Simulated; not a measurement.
# Charge state +1 of Pb_Si in Si3N4 (P6_3/m), part 2 of 2

Wanted: the geometry of Pb_Si at charge +1 in Si3N4 (P6_3/m), and the states that it brings. We take a cell of 126 host atoms with 1 Si taken out and 1 Pb put in.

Plane-wave PAW DFT, PBEsol; relaxation and single points of a defect supercell at fixed charge in a uniform background.

So far: The structure; Relaxing the atoms, PBEsol.

### 3. Single point on the relaxed structure

Level of this step: plane-wave PAW DFT, PBEsol; single point of a charged defect supercell on the structure relaxed with PBEsol; PAW set soft_1.

Defect states can disperse in a cell of this size, so the energy is taken again at a 2×2×2 shifted mesh, on the relaxed structure. This run also reports how far each state near the gap is spread, and the spin density at the nuclei.

The sampling is now a 2×2×2 shifted mesh.

File qp1_M3.point/input.yaml:

```yaml
crystal:
  checkpoint: "../qp1_M3.relax.run"
  host: checkpoint
total_charge: 1
basis:
  ecutwfc: 420
  xc_grid: 2
hamiltonian:
  xc: pbesol
  pseudopotentials: { kind: paw, paw: { folder: soft_1 }, xc_functional: pbe }
kpoints:
  mp_grid: { grid: [2, 2, 2], shift: [0.5, 0.5, 0.5] }
magnetization:
  spin_polarized: true
  initial_magnetization: 3
  spin_locking: { lock_magnetization: hard }
scf:
  occupations: { method: fermi_dirac, width: 0.01 }
  max_iter: 100
output:
  forces: true
  eigenvalues: true
  charged_corrections:
    epsilon: [4.29, 4.29, 4.37]
    static_epsilon: [8.29, 8.29, 8.25]
    defect_position: [0.352834, 0.473222, 0.583333]
  eigenstates: { localisation: true }
  populations: true
  efg: {}
checkpoint:
  read: "../qp1_M3.relax.run"
  write: "../qp1_M3.point.run"
  compress: false
  write_wavefunctions: false
  write_every: 100000
```

Command:

```console
dft run input.yaml --threads 4 --pin off --max-ram 15073MiB --backend cpu --events-out ev --progress --plain --runs-dir out
```

Numbers of over 12 decimals in the logs are rounded to 6 here.

Output:

```text
[...]
crystal.checkpoint: the structure is that of <dir>, a `relax` run, at its step 9: its result, under pbesol at a charge of 1 e; 126 atoms read, 0 with a starting moment; crystal.structure_sha256 for this input is
Pb: output.efg is read without spin–orbit coupling, which moves field gradients at and beside such atoms by some per cent and up to a factor of two; PAW files take it under magnetization.noncollinear and magnetization.spin_orbit
[...]
Crystal: 126 atoms, lattice volume = 1318.628 Å³
Basis set: ecut = 420 eV, 25805 PW (Γ), exchange–correlation on 180×180×120 points (8 copies of the dense FFT grid, shifted against one another)
Bands: 420, of which v1, the nominal top of the filled ones, is band 293 counted from 1 (292 counted from 0)
Symmetry: 1 space group operations
[...]
k-points: 4 of 8 (time reversal used)
[...]
Stability of the state it starts from, as read at its close in the collinear treatment: not read negative (Ritz values of 1 − χ₀K, real part plus size of imaginary part, from 1.0 to 1.3, by its mixing steps under no symmetry); [...]
Starting moments: Σ|m| = 3 μB on 126 of 126 sites; this step starts from the density that it was given
[...]
iter 1 solved again at ethr=1.54e-5 eV; its pass at ethr=3.10e-3 eV (dr2=9.01e-2 eV) is discarded
[...]
SCF iter  11: F=-72098.210554 eV  HF=-72098.210554 eV  |F-HF|=2.84e-9  |Δ(HF+E_count)|=   6.82e-9  Δρ=2.39e-7 (↑2.18e-7 ↓2.39e-7)  dr2=3.11e-9  dr2_m=1.33e-10  M=3.000 μB ∫|m|=3.215 μB  ethr=4.55e-12  ⟨swp⟩=3.2  Hψ=6428  notcnv=0
SCF 1 converged in 11 iterations: F = -72098.210554 eV  dr2 = 3.11e-9
[...]
SCF converged after 11 iterations
[...]
Magnetization: 3.0000 μB (294.0000 up, 291.0000 down)
Absolute magnetization: 3.1536 μB (∫|ρ↑−ρ↓|, with the PAW one-centre terms)
[...]
Per-site moments (μB) at R_I (Å): [(-0.000104668, 0.710916), (0.00019977, 0.686675), (-6.128323288790246e-5, 0.708478), [... 123 left out ...]
Free energy (F): -72098.210554 eV
[...]
Internal energy: -72098.210131 eV  (E = F + TS)
E sigma→0 (E₀):  -72098.210343 eV
Entropy (-TS):   -0.000423 eV (-0.003 meV/atom)
Fermi energy:    9.378010 (↑ 11.734189, ↓ 8.063149) eV
[...]
--- Forces (eV/Å), atoms counted from 1 ---
  atom   1  Si     0.05882794    -0.05853416    -0.00598366
  atom   2  Si     0.02113509    -0.05582838    -0.02396601
  [... 41 atoms left out ...]
  atom  44  Pb     0.00053668    -0.09640967     0.02133712
  [... 7 atoms left out ...]
  atom  52  Si    -0.00438893     0.11316652    -0.01077804
  [... 3 atoms left out ...]
  atom  56  Si    -0.09149657    -0.05126479    -0.01330948
  [... 5 atoms left out ...]
  atom  62  N     -0.01509511    -0.00056219    -0.00200647
  [... 4 atoms left out ...]
  atom  67  N      0.02603157     0.02153873     0.01219196
  [... 3 atoms left out ...]
  atom  71  N      0.02141585     0.04910948    -0.00399363
  [... 11 atoms left out ...]
  atom  83  N     -0.00252619     0.01419938    -0.00780249
  [... 2 atoms left out ...]
  atom  86  Si     0.03127444    -0.04530673    -0.01145264
  [... 26 atoms left out ...]
  atom 113  N     -0.02887564     0.03856521     0.00912528
  [... 13 atoms left out ...]
  max |Σ_I F_I| component: 3.08e-5 eV/Å
--- PAW observables at the nuclei: V_zz in 10²¹ V/m², potentials from the cell's mean, atoms counted from 1 ---
  [... 2 lines on atoms farther from the defect left out ...]
  atom   2  Si V_zz =    +1.954161   η = 0.6849   by run symmetry: allowed
            electrostatic potential = -1360.427164 V   contact ρ = 12820.447218 e/Å³   contact ρ_s (e/Å³): all electrons -0.057422, valence -0.055737
  [... 82 lines on atoms farther from the defect left out ...]
  atom  44  Pb V_zz =   +11.583855   η = 0.9580   by run symmetry: allowed
[...]
atom  52  Si V_zz =    -0.779963   η = 0.1234   by run symmetry: allowed
[...]
atom  56  Si V_zz =    +1.799624   η = 0.1492   by run symmetry: allowed
[...]
atom  62  N  V_zz =    -1.243854   η = 0.1411   by run symmetry: allowed
[...]
atom  67  N  V_zz =    -2.255569   η = 0.3021   by run symmetry: allowed
[...]
atom  71  N  V_zz =    -3.180113   η = 0.2461   by run symmetry: allowed
[...]
atom  83  N  V_zz =    -4.569280   η = 0.0096   by run symmetry: allowed
[...]
atom  86  Si V_zz =    +1.968486   η = 0.6590   by run symmetry: allowed
[...]
atom 113  N  V_zz =    -3.119713   η = 0.2506   by run symmetry: allowed
[...]
F Makov-Payne    = n/a  (the rows are of the electrons' constant alone; dft place-levels tells what screens the charge)
[...]
--- Band table (eV; the first three rows and the last of 8) ---
[...]
[... further k-points left out ...]
--- Löwdin populations: 126 sites ---
  site symbol       q [e]    m [muB]
     0     Si      2.6343    -0.0015
     1     Si      2.6562    -0.0009
  [... 41 atoms left out ...]
    43     Pb     12.9407     0.2989
  [... 7 atoms left out ...]
    51     Si      2.6398    -0.0063
  [... 3 atoms left out ...]
    55     Si      2.6394    -0.0048
  [... 5 atoms left out ...]
    61      N      5.7970     0.4204
  [... 4 atoms left out ...]
    66      N      5.8647     0.2860
  [... 3 atoms left out ...]
    70      N      5.8835     0.2086
  [... 11 atoms left out ...]
    82      N      5.8844     0.0104
  [... 2 atoms left out ...]
    85     Si      2.6573    -0.0009
  [... 26 atoms left out ...]
   112      N      5.8819     0.2147
  [... 13 atoms left out ...]
  spilling = 0.013887 (of n_electrons = 585.000000)
```

Run time: 5.8 min. Hardware: 4 threads of Intel Xeon Platinum 8559C (Emerald Rapids), shared host; peak memory 10 GiB.

Under PBEsol at a 2×2×2 shifted mesh the largest force component on this structure is 0.11 eV/Å, so it isn't at rest in these settings.

From eigenstates.tsv, first k-point; energies on the run's zero. The participation number counts the atoms that a state is spread over, of 126; bands count from 0.

```tsv
spin	band	energy (eV)	occupation	participation	largest share on	share
down	285	7.723	1.00	36.6	N61	0.07
down	286	7.761	1.00	33.6	N66	0.09
down	287	7.818	1.00	42.8	N106	0.09
down	288	7.893	1.00	37.0	N103	0.08
down	289	7.960	1.00	46.6	N71	0.06
down	290	8.009	1.00	39.9	N66	0.07
down	291	8.114	0.01	17.2	N62	0.21
down	292	8.151	0.00	25.6	N62	0.12
down	293	11.106	0.00	7.3	Pb44	0.26
down	294	12.837	0.00	94.2	Si56	0.02
down	295	12.878	0.00	94.7	Si2	0.03
up	288	7.762	1.00	53.8	N71	0.05
up	289	7.840	1.00	33.2	N23	0.08
up	290	7.877	1.00	36.2	N22	0.07
up	291	7.968	1.00	54.8	N33	0.04
up	292	8.006	1.00	48.2	N24	0.05
up	293	10.642	1.00	6.9	Pb44	0.27
up	294	12.822	0.00	101.9	Si56	0.02
up	295	12.848	0.00	91.6	Si2	0.03
up	296	12.906	0.00	107.5	Si7	0.02
up	297	13.074	0.00	87.3	Si56	0.03
up	298	13.108	0.00	95.0	Si56	0.02
```

Under PBEsol at the first k-point of a 2×2×2 shifted mesh, the highest filled state is spin up, spread over 7 of 126 atoms, and the lowest empty one, 2.53 eV below it, is spin down, spread over 17 of 126 atoms.

Löwdin populations of the atoms near the centre, and their excess over far atoms of the same element, which can also hold differences between inequivalent host sites (the log counts sites from 0):

```tsv
atom	distance from the centre (Å)	electrons	excess
Pb44	0.08	12.941	-
N62	2.10	5.797	-0.099
N67	2.14	5.865	-0.032
N71	2.15	5.884	-0.013
N113	2.16	5.882	-0.015
Si2	2.95	2.656	0.021
Si86	2.95	2.657	0.022
N83	3.07	5.884	-0.012
```

The largest moments in the atoms' spheres: N62 0.28, N67 0.20, N113 0.15, N71 0.15, Pb44 0.10, N22 0.06 μB.

Contact couplings A = (2/3) μ0 ge μB gN μN ρs / (2S h), for each element's most abundant magnetic isotope:

```tsv
atom	isotope	distance from the centre (Å)	contact spin density (e/Å³)	A (MHz)
Pb44	207Pb	0.08	217	10164.1
N67	14N	2.14	1.37	21.9
N113	14N	2.16	1.03	16.4
N71	14N	2.15	1.02	16.3
N62	14N	2.10	0.864	13.8
Si52	29Si	3.16	-0.123	5.4
Si56	29Si	3.13	-0.0980	4.3
Si91	29Si	3.21	-0.0956	4.2
Si49	29Si	3.21	-0.0949	4.2
Si89	29Si	3.23	-0.0617	2.7
```

From the caveats of place-levels on the PBEsol run of this state at a 2×2×2 shifted mesh, each cut to its opening words:

- charge +1 (3 μB): it parts from the run at its places by a charge that spreads by about 1.9 Å along one vector (1.5 Å or more is wide), by its potential at epsilon [4.29, 4.29, [...]
- charge +1 (3 μB): its displacements don't fall off away from the defect: farther atoms stand 0.036 Å off the host's places
- charge +1 (3 μB): its moments are held at its close (magnetization.spin_locking), by a field of 1.265 eV a Bohr magneton, and its energy and levels are of the state that this [...]

### 4. Outcome

| Property | Result |
| --- | --- |
| charge | +1 |
| total moment | 3.00 μB, locked in the input |
| energy over the lowest state of this charge, uncorrected | 2.96 eV |
| energy gained in the first finished relaxation of this state as set up | 14.28 eV, from the randomly displaced start |
| largest displacement from the ideal sites | 0.43 Å |
| neighbours of Pb44 | N 2.11, N 2.12, N 2.16, N 2.17, Si 2.95, Si 2.95 Å |
| move of Pb44 off its site | 0.07 Å |
| highest filled state at the first k-point | spin up, spread over 7 of 126 atoms |
| lowest empty state at the first k-point | 2.53 eV below it, spin down, spread over 17 of 126 atoms |
| largest moment in an atom's sphere | 0.28 μB on N62 |

**Reading.** At charge +1 the cell relaxes by 14.28 eV from its start (a figure that depends in part on that start) in its first finished relaxation; after the last one (PBEsol) atoms stand up to 0.43 Å from the ideal sites; at the first k-point the highest filled state is spread over 7 of 126 atoms and the lowest empty one lies 2.53 eV below it. place-levels (PBEsol) holds charge +1 at 1 μB (lowest) and 3 μB (2.93 eV over the lowest), and puts (+1/0) at 0.00 eV (with band filling) above the valence top, with a gap of 4.19 eV. Another run of this charge, with another spin or start, lies 2.96 eV lower under PBEsol at a 2×2×2 shifted mesh, so this is not the ground state. The energy fell by 14.280 eV from the randomly displaced start; against the sites as typed, N113 ends farthest off, by 0.43 Å, once the mean shift is taken out. Under PBEsol the spin or a carrier reads as spread out; as far as it is, those hyperfine couplings shrink as the cell grows and aren't those of a centre alone. Limits: the images are only 8.7 Å apart; PBEsol makes the gap too small and tends to spread out bound carriers; spin–orbit coupling, which can matter with heavy atoms, is left out; force components of up to 0.11 eV/Å remain in a run at the final settings.

[Logs are printed without paths, hosts, clocks, repeated set-up lines and the standing remarks that a program may print on its own settings, such as how far it seeks lower states.]

[Hosts, paths, dates, database ids (printed as entryN), source tags and the programs' standing remarks are cut or masked in the printed files.]

[A defect's name tells the site on which it was built; relaxed atoms can leave that site.]

[For some hosts the program warned that the k-mesh of the response run may be too coarse for force constants and the static dielectric constant; such warnings are not shown here.]
